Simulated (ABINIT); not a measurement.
SnS2 (P-3m1): refractive index against wavelength

The refractive index of SnS2 (P-3m1) along x below the direct gap (1.95 eV on the mesh) is read from one computed spectrum, n = √(Re ε). x, y and z are the Cartesian axes of the input cell.

It takes space group P-3m1 (No. 164, trigonal). Conventional cell: a = 3.639 Å, b = 3.639 Å, c = 5.868 Å, α = 90.00°, β = 90.00°, γ = 120.00°. Sn on site a is surrounded by 6 S at 2.56 Å. S on site d is surrounded by 3 Sn at 2.56 Å.

Method: ABINIT 10.8.3, PBE, independent particles, k-mesh 12×12×6, Lorentzian half width 0.04 eV.

Launch of the response step: `optic optic.abi`. The run took 5.9 min, its band step included, on 4 threads of AMD EPYC (Zen 3), with other jobs on the host.

| wavelength (nm) | photon energy E (eV) | n |
| --- | --- | --- |
| 3000 | 0.413 | 3.0027 |
| 2000 | 0.620 | 3.0178 |
| 1550 | 0.800 | 3.0364 |
| 1310 | 0.946 | ? |
| 1064 | 1.165 | 3.0937 |

In the single-oscillator model n² − 1 = E₀E_d/(E₀² − E²), so 1/(n² − 1) = E₀/E_d − E²/(E₀E_d) is linear in E².

Working, on the rows shown:

| x = E² (eV²) | y = 1/(n² − 1) |
| --- | --- |
| 0.170801 | 0.124747 |
| 0.384302 | 0.123348 |
| 0.639837 | 0.121659 |
| 1.35784 | 0.116673 |

Means: x̄ = 0.6382, ȳ = 0.12161. Σ(x − x̄)(y − ȳ) = -0.005461, Σ(x − x̄)² = 0.8008. Slope = -0.005461 / 0.8008 = -0.006819; intercept = ȳ − slope · x̄ = 0.12596. Turned back into n, the line misses the rows shown by at most 0.0007.

Problem. Fill in the last column of the withheld row.

Solution. At x = 0.89576 the line gives y = 0.11985, that is 3.0568. The run gave 3.0560, so the interpolation is off by 0.00075, 0.8 % of the range in the table.

Refitted with all rows, the slope is -0.006803 and the intercept 0.12596. These give E₀ = √(intercept/−slope) = 4.30 eV and E_d = E₀/intercept = 34.2 eV; E₀ is 2.2 times the direct gap. The electronic limit at long wavelengths, without lattice vibrations, is n = √(1 + 1/intercept) = 2.990. The cell comes from an older database entry, whose edges can be off by a per cent or so. Excitons are left out and so are local fields; PBE gaps are as a rule too small. The values come from a sum over the points of one k-mesh and carry its error, which grows as the direct gap shrinks. Spin-orbit coupling is left out.
